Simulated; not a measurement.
# SiO2 (P3_121): V_O-Zr_Si, q = +1, part 2 of 2

Aim: the structure, spin and electronic states of V_O-Zr_Si in SiO2 (P3_121) with charge +1. The model is a cell of 72 host atoms with 1 site emptied and Zr put on another atom's site.

Plane-wave PAW DFT, r2SCAN; relaxation and single points of a defect supercell at fixed charge in a uniform background.

So far: The structure; Relaxing the atoms, r2SCAN.

## (2) Relaxing the atoms, r2SCAN (continued)

Level of this step: plane-wave PAW DFT, r2SCAN; relaxation of all atoms of a defect supercell at fixed charge in a uniform background; PAW set soft_1.

Relaxation path:

| step | energy less that of the first step (eV) | largest force component (eV/Å) |
| --- | --- | --- |
| 1 | 0.0000 | 18.3315 |
| 2 | -7.0589 | 4.0135 |
| 3 | -9.0590 | 1.6836 |
| 4 | -9.3985 | 0.4222 |
| 5 | -9.3758 | 0.8142 |
| 6 | -9.4294 | 0.1059 |
| 7 | -9.4308 | 0.0673 |
| 8 | -9.4309 | 0.0619 |
| 9 | -9.4316 | 0.0167 |
| 10 | -9.4316 | 0.0166 |

Relaxation step 5 was tried and not accepted.

The atoms that moved most (Å, from the sites as typed, ahead of the random displacement, the mean shift of all atoms taken out):

| atom | dx | dy | dz | length |
| --- | --- | --- | --- | --- |
| Zr10 | -0.011 | 0.323 | 0.069 | 0.330 |
| O9 | 0.265 | 0.154 | -0.053 | 0.311 |
| Si29 | -0.148 | 0.123 | 0.147 | 0.242 |
| O41 | 0.135 | -0.088 | -0.123 | 0.202 |
| O15 | -0.006 | 0.032 | 0.189 | 0.192 |
| O25 | -0.115 | -0.077 | 0.127 | 0.188 |
| O4 | -0.030 | 0.052 | -0.178 | 0.188 |
| O39 | 0.144 | -0.069 | -0.066 | 0.173 |

The largest force component ends at 0.0166 eV/Å, within the tolerance of 0.02 eV/Å. The energy fell by 9.43 eV, counted from the randomly displaced start.

The atoms nearest to the centre after the run:

| atom | distance (Å) |
| --- | --- |
| Zr10 | 0.509 |
| O15 | 2.081 |
| O4 | 2.153 |
| O9 | 2.251 |
| Si29 | 2.557 |
| O14 | 3.023 |
| O25 | 3.239 |
| O44 | 3.294 |
| Si2 | 3.321 |

## (3) Single point on the relaxed structure

Defect states can disperse in a cell of this size, so the energy is taken again at a 2×2×2 shifted mesh, on the relaxed structure. This run also reports how far each state near the gap is spread, and the spin density at the nuclei.

The sampling is now a 2×2×2 shifted mesh.

qp1_M1.point/input.yaml

```yaml
crystal:
  checkpoint: "../qp1_M1.relax.run"
  host: checkpoint
total_charge: 1
basis:
  ecutwfc: 500
  xc_grid: 2
hamiltonian:
  xc: r2scan
  pseudopotentials: { kind: paw, paw: { folder: soft_1 } }
kpoints:
  mp_grid: { grid: [2, 2, 2], shift: [0.5, 0.5, 0.5] }
magnetization:
  spin_polarized: true
  initial_magnetization: 1
  spin_locking: { lock_magnetization: hard }
scf:
  occupations: { method: fermi_dirac, width: 0.01 }
  max_iter: 60
output:
  forces: true
  eigenvalues: true
  charged_corrections:
    epsilon: [2.49, 2.49, 2.52]
    static_epsilon: [4.64, 4.64, 4.86]
    defect_position: [0.279454, 0.346713, 0.529479]
  eigenstates: { localisation: true }
  populations: true
  efg: {}
checkpoint:
  read: "../qp1_M1.relax.run"
  write: "../qp1_M1.point.run"
  compress: false
  write_wavefunctions: false
  write_every: 100000
```

Run with:

```sh
dft run input.yaml --threads 8 --pin off --max-ram 15073MiB --backend cpu --events-out ev --progress --plain --runs-dir out
```

Numbers of over 12 decimals in the logs are rounded to 6 here.

What it wrote:

```text
[...]
crystal.checkpoint: the structure is that of <dir>, a `relax` run, at its step 10: its result, under r2scan at a charge of 1 e; 71 atoms read, 0 with a starting moment; crystal.structure_sha256 for this input is
Zr: output.efg is read without spin–orbit coupling, which moves field gradients at and beside such atoms by some per cent and up to a factor of two; PAW files take it under magnetization.noncollinear and magnetization.spin_orbit
[...]
Crystal: 71 atoms, lattice volume = 908.797 Å³
Basis set: ecut = 500 eV, 23025 PW (Γ), exchange–correlation on 144×144×160 points (8 copies of the dense FFT grid, shifted against one another)
Bands: 264, of which v1, the nominal top of the filled ones, is band 193 counted from 1 (192 counted from 0)
Symmetry: 1 space group operations
[...]
k-points: 4 of 8 (time reversal used)
[...]
Stability of the state it starts from, as read at its close in the collinear treatment: not read, because the mixer in use, unlike msr1, does not test its closes by its own steps (another_mixer); its run was given moments
Starting moments: Σ|m| = 1 μB on 71 of 71 sites; this step starts from the density that it was given
[...]
SCF iter   5: F=-45711.867007 eV  HF=-45711.867007 eV  |F-HF|=8.56e-9  |Δ(HF+E_count)|=   6.17e-8  Δρ=1.12e-6 (↑1.12e-6 ↓1.12e-6)  dr2=4.28e-8  dr2_τ=3.51e-10  dr2_m=1.29e-10  M=1.000 μB ∫|m|=1.073 μB  ethr=2.60e-11  ⟨swp⟩=7.2  Hψ=8201  notcnv=0
SCF 1 converged in 5 iterations: F = -45711.867007 eV  dr2 = 4.28e-8
[...]
this state was not tested for a lower state beside it, because the mixer in use, unlike msr1, does not test its closes by its own steps (another_mixer; see scf.mixing.algorithm and scf.lower_state_search)
SCF converged after 5 iterations
Magnetization: 1.0000 μB (193.0000 up, 192.0000 down)
Absolute magnetization: 1.0774 μB (∫|ρ↑−ρ↓|, with the PAW one-centre terms)
[...]
Per-site moments (μB) at R_I (Å): [(-7.135937027419684e-6, 0.665329), (0.000156453, 0.661701), (6.391792087150285e-6, 0.664663), [... 68 left out ...]
Free energy (F): -45711.867007 eV
[...]
Internal energy: -45711.867007 eV  (E = F + TS)
E sigma→0 (E₀):  -45711.867007 eV
Fermi energy:    4.393534 (↑ 5.332448, ↓ 3.874477) eV
[...]
--- Forces (eV/Å), atoms counted from 1 ---
  atom   1  Si     0.00244359    -0.00461471     0.00070881
  atom   2  Si    -0.00478505     0.00058335    -0.00124727
  [... 1 atom left out ...]
  atom   4  O      0.02009011    -0.00320285     0.01645652
  [... 4 atoms left out ...]
  atom   9  O      0.00917197    -0.00526652     0.00584407
  atom  10  Zr    -0.01532237    -0.00147480    -0.01850200
  [... 3 atoms left out ...]
  atom  14  O     -0.00218323    -0.00209289     0.00425704
  atom  15  O      0.00182369    -0.00977254    -0.00251323
  [... 9 atoms left out ...]
  atom  25  O      0.00153444     0.00803514    -0.00016226
  [... 3 atoms left out ...]
  atom  29  Si     0.00465966     0.00007790     0.00050368
  [... 4 atoms left out ...]
  atom  34  O      0.00168470     0.00009336    -0.00151883
  [... 9 atoms left out ...]
  atom  44  O     -0.00392596    -0.00041293    -0.00724506
  [... 27 atoms left out ...]
  max |Σ_I F_I| component: 1.80e-3 eV/Å
--- PAW observables at the nuclei: V_zz in 10²¹ V/m², potentials from the cell's mean, atoms counted from 1 ---
  [... 2 lines on atoms farther from the defect left out ...]
  atom   2  Si V_zz =    +0.916346   η = 0.9167   by run symmetry: allowed
            electrostatic potential = -1354.475598 V   contact ρ = 12845.576118 e/Å³   contact ρ_s (e/Å³): all electrons +0.017057, valence +0.016864
  [... 2 lines on atoms farther from the defect left out ...]
  atom   4  O  V_zz =    +5.000016   η = 0.3187   by run symmetry: allowed
[...]
atom   9  O  V_zz =    +4.749651   η = 0.3085   by run symmetry: allowed
[...]
atom  10  Zr V_zz =    +7.639984   η = 0.6631   by run symmetry: allowed
[...]
atom  14  O  V_zz =    +8.750384   η = 0.1143   by run symmetry: allowed
[...]
atom  15  O  V_zz =    +4.795291   η = 0.3866   by run symmetry: allowed
[...]
atom  25  O  V_zz =    +8.453156   η = 0.5427   by run symmetry: allowed
[...]
atom  29  Si V_zz =    +4.480895   η = 0.2509   by run symmetry: allowed
[...]
atom  34  O  V_zz =    +8.561605   η = 0.1185   by run symmetry: allowed
[...]
atom  44  O  V_zz =    +8.342637   η = 0.3704   by run symmetry: allowed
[...]
F Makov-Payne    = n/a  (the rows are of the electrons' constant alone; dft place-levels tells what screens the charge)
[...]
--- Band table (eV; the first three rows and the last of 8) ---
[...]
[... further k-points left out ...]
--- Löwdin populations: 71 sites ---
  site symbol       q [e]    m [muB]
     0     Si      2.1925     0.0001
     1     Si      2.2238     0.0008
  [... 1 atom left out ...]
     3      O      6.6841     0.0030
  [... 4 atoms left out ...]
     8      O      6.6838     0.0148
     9     Zr     10.4184     0.2856
  [... 3 atoms left out ...]
    13      O      6.7550     0.0700
    14      O      6.6862    -0.0059
  [... 9 atoms left out ...]
    24      O      6.7985     0.0014
  [... 3 atoms left out ...]
    28     Si      2.5145     0.3967
  [... 4 atoms left out ...]
    33      O      6.7598     0.0555
  [... 9 atoms left out ...]
    43      O      6.7953     0.0030
  [... 27 atoms left out ...]
  spilling = 0.013258 (of n_electrons = 385.000000)
```

Elapsed: 1.9 min, on 8 threads of Arm Neoverse V2, shared host; peak memory 10 GiB.

Under r2SCAN at a 2×2×2 shifted mesh the largest force component on this structure is 0.02 eV/Å.

From eigenstates.tsv, first k-point; energies on the run's zero. The participation number counts the atoms that a state is spread over, of 71; bands count from 0.

| spin | band | energy (eV) | occupation | participation | largest share on | share |
| --- | --- | --- | --- | --- | --- | --- |
| down | 186 | 2.037 | 1.00 | 31.3 | O71 | 0.08 |
| down | 187 | 2.096 | 1.00 | 35.0 | O67 | 0.06 |
| down | 188 | 2.116 | 1.00 | 27.0 | O7 | 0.09 |
| down | 189 | 2.158 | 1.00 | 27.8 | O7 | 0.07 |
| down | 190 | 2.184 | 1.00 | 28.0 | O60 | 0.09 |
| down | 191 | 2.208 | 1.00 | 24.8 | O61 | 0.08 |
| down | 192 | 5.537 | 0.00 | 4.2 | Si29 | 0.35 |
| down | 193 | 7.723 | 0.00 | 2.4 | Zr10 | 0.64 |
| down | 194 | 7.830 | 0.00 | 2.3 | Zr10 | 0.65 |
| down | 195 | 8.802 | 0.00 | 3.0 | Zr10 | 0.55 |
| down | 196 | 9.345 | 0.00 | 4.0 | Zr10 | 0.48 |
| up | 187 | 2.091 | 1.00 | 35.7 | O67 | 0.05 |
| up | 188 | 2.113 | 1.00 | 27.5 | O7 | 0.08 |
| up | 189 | 2.156 | 1.00 | 28.1 | O7 | 0.07 |
| up | 190 | 2.182 | 1.00 | 27.9 | O60 | 0.09 |
| up | 191 | 2.207 | 1.00 | 24.3 | O40 | 0.09 |
| up | 192 | 3.254 | 1.00 | 5.1 | Si29 | 0.34 |
| up | 193 | 7.411 | 0.00 | 2.6 | Zr10 | 0.61 |
| up | 194 | 7.557 | 0.00 | 2.5 | Zr10 | 0.63 |
| up | 195 | 8.431 | 0.00 | 2.6 | Zr10 | 0.60 |
| up | 196 | 9.169 | 0.00 | 3.5 | Zr10 | 0.51 |
| up | 197 | 9.309 | 0.00 | 3.4 | Zr10 | 0.53 |

Under r2SCAN at the first k-point of a 2×2×2 shifted mesh, the highest filled state is spin up, spread over 5 of 71 atoms, and the lowest empty one, 2.28 eV above it, is spin down, spread over 4 of 71 atoms.

Löwdin populations of the atoms near the centre, and their excess over far atoms of the same element, which can also hold differences between inequivalent host sites (the log counts sites from 0):

| atom | distance from the centre (Å) | electrons | excess |
| --- | --- | --- | --- |
| Zr10 | 0.51 | 10.418 | - |
| O15 | 2.08 | 6.686 | -0.100 |
| O4 | 2.15 | 6.684 | -0.102 |
| O9 | 2.25 | 6.684 | -0.102 |
| Si29 | 2.56 | 2.515 | 0.321 |
| O14 | 3.02 | 6.755 | -0.031 |
| O25 | 3.24 | 6.798 | 0.012 |
| O44 | 3.29 | 6.795 | 0.009 |

The largest moments in the atoms' spheres: O14 0.06, Zr10 0.06, O33 0.06, O34 0.05, Si29 0.04, O9 0.01 μB.

Contact couplings A = (2/3) μ0 ge μB gN μN ρs / (2S h), for each element's most abundant magnetic isotope:

| atom | isotope | distance from the centre (Å) | contact spin density (e/Å³) | A (MHz) |
| --- | --- | --- | --- | --- |
| Si29 | 29Si | 2.56 | 3.08 | -405.9 |
| Zr10 | 91Zr | 0.51 | 4.35 | -269.2 |
| O14 | 17O | 3.02 | 0.650 | -58.4 |
| O34 | 17O | 3.37 | 0.633 | -56.8 |
| O33 | 17O | 3.44 | 0.410 | -36.8 |
| Si64 | 29Si | 4.76 | 0.0465 | -6.1 |
| O44 | 17O | 3.29 | 0.0465 | -4.2 |
| Si11 | 29Si | 4.08 | 0.0300 | -4.0 |
| O4 | 17O | 2.15 | 0.0341 | -3.1 |
| O53 | 17O | 5.49 | 0.0326 | -2.9 |

## (4) What came out

- charge: +1
- total moment: 1.00 μB, locked in the input
- energy gained in the first finished relaxation of this state as set up: 9.43 eV, from the randomly displaced start
- largest displacement from the ideal sites: 0.33 Å
- atoms nearest to the centre: Zr 0.51, O 2.08, O 2.15, O 2.25, Si 2.56, O 3.02 Å
- highest filled state at the first k-point: spin up, spread over 5 of 71 atoms
- lowest empty state at the first k-point: 2.28 eV above it, spin down, spread over 4 of 71 atoms
- largest contact hyperfine coupling: -406 MHz (29Si, Si29)

At charge +1 the cell relaxes by 9.43 eV from its start (a figure that depends in part on that start) in its first finished relaxation; after the last one (r2SCAN) atoms stand up to 0.33 Å from the ideal sites; at the first k-point the highest filled state is spread over 5 of 71 atoms and the lowest empty one lies 2.28 eV above it. The energy fell by 9.432 eV from the randomly displaced start; against the sites as typed, Zr10 ends farthest off, by 0.33 Å, once the mean shift is taken out. What this leaves open: r2SCAN makes the gap too small and tends to spread out bound carriers.

[Logs are printed without paths, hosts, clocks, repeated set-up lines and the standing remarks that a program may print on its own settings, such as how far it seeks lower states.]

[Hosts, paths, dates, database ids (printed as entryN), source tags and the programs' standing remarks are cut or masked in the printed files.]

[A defect's name tells the site on which it was built; relaxed atoms can leave that site.]

[For some hosts the program warned that the k-mesh of the response run may be too coarse for force constants and the static dielectric constant; such warnings are not shown here.]
